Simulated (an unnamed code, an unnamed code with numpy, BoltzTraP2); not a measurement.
# CdWO4: Seebeck coefficient, 900 K against p-type doping, fitted and tested on a withheld row

System: CdWO4, 2 Cd, 2 W and 8 O in the cell, space group P2/c. Cell as run: a = 5.040, b = 5.870, c = 5.084 Å, angles 90.0, 91.5, 90.0°, 12 atoms. From the study “CdWO4: band edges, effective masses and transport”.

Method: DFT LDA, scalar-relativistic, plane waves, PAW (unnamed code). Settings shared by all rows: cutoff 420 eV, Gaussian occupations. Semilocal functionals usually give gaps that are too small, and light masses that are too light along with them. Spin–orbit coupling is left out, which can shift and split bands of the heavier elements. The cell is held at the given size, where this functional leaves a pressure of -5.5 GPa; gaps, masses and elastic constants belong to that cell.

Boltzmann transport in rigid bands with a constant relaxation time, without phonon drag. Mean of the diagonal.

Computed values, one withheld:

| p-type doping (cm⁻³) | Seebeck coefficient, 900 K (μV/K) |
| --- | --- |
| 1.000e17 | 1037.9 |
| 1.000e18 | 839.4 |
| 3.000e18 | 744.8 |
| 1.000e19 | ? |
| 3.000e19 | 546.4 |
| 1.000e20 | 442.8 |
| 3.000e20 | 348.5 |
| 1.000e21 | 245.9 |

Choose a law, fit it, and give the withheld Seebeck coefficient, 900 K (p-type doping = 1.000e19 cm⁻³).

**Law.** For a non-degenerate semiconductor the Seebeck coefficient moves by (k/e) ln 10 = 198 μV/K for each decade of carriers, a straight line in log10 n. Only rows with |S| over 200 μV/K (a picked bound, near the onset of degeneracy) and past any maximum of |S| are used. In symbols, S = c0 + c1 log10 n, with Seebeck coefficient, 900 K in μV/K.

**Fit.** Least squares on 7 rows: the means are 19.2044 for log10 n and 600.814 for the value; the sums about the means are Sxx = 12.39 and Sxy = -2454.53. So c1 = Sxy/Sxx = -198.105 and c0 = 600.814 − c1 × 19.2044 = 4405.3.

| p-type doping (cm⁻³) | log10 n | computed | fit | computed − fit |
| --- | --- | --- | --- | --- |
| 1.000e17 | 17 | 1037.9 | 1037.52 | 0.38 |
| 1.000e18 | 18 | 839.4 | 839.41 | -0.01 |
| 3.000e18 | 18.477 | 744.8 | 744.91 | -0.11 |
| 3.000e19 | 19.477 | 546.4 | 546.81 | -0.41 |
| 1.000e20 | 20 | 442.8 | 443.20 | -0.40 |
| 3.000e20 | 20.477 | 348.5 | 348.70 | -0.20 |
| 1.000e21 | 21 | 245.9 | 245.10 | 0.80 |

The slope is -198 μV/K a decade, 100 % of the non-degenerate 198.

**Prediction.** At p-type doping = 1.000e19 cm⁻³, log10 n = 19, so the law predicts 641.31 μV/K. The computed value is 641.0 μV/K, 0.31 below the prediction (under 0.1 % of it). The row lies between fitted rows, so this is an interpolation. The miss is smaller than the rms residual of the fit, 0.41.

Measured cost of this study's runs, whether or not they are used above (unnamed code, LDA, CdWO4, 12 atoms, cutoff 420 eV), all on 4 threads of Intel Xeon at 2.50GHz (Skylake/Cascade Lake), shared host:

| run | k-mesh | dense mesh | runs | wall time |
| --- | --- | --- | --- | --- |
| SCF | 4×4×4 | – | 1 | 9.8 s |
| relaxation of atoms | 6×4×6 | – | 1 | 2.4 min |
| SCF, dense-mesh levels and bands, from a saved state | 6×4×6 | 8×8×8 | 1 | 55 s |
| SCF and states at listed k-points, from a saved state | 6×4×6 | – | 3 | 27 to 43 s each |

Each time is that of one step. Some steps read the files of earlier runs, which need not all be listed here.

[Hosts, paths, dates, database ids (printed as entryN), source tags and the programs' standing remarks are cut or masked in the printed files.]
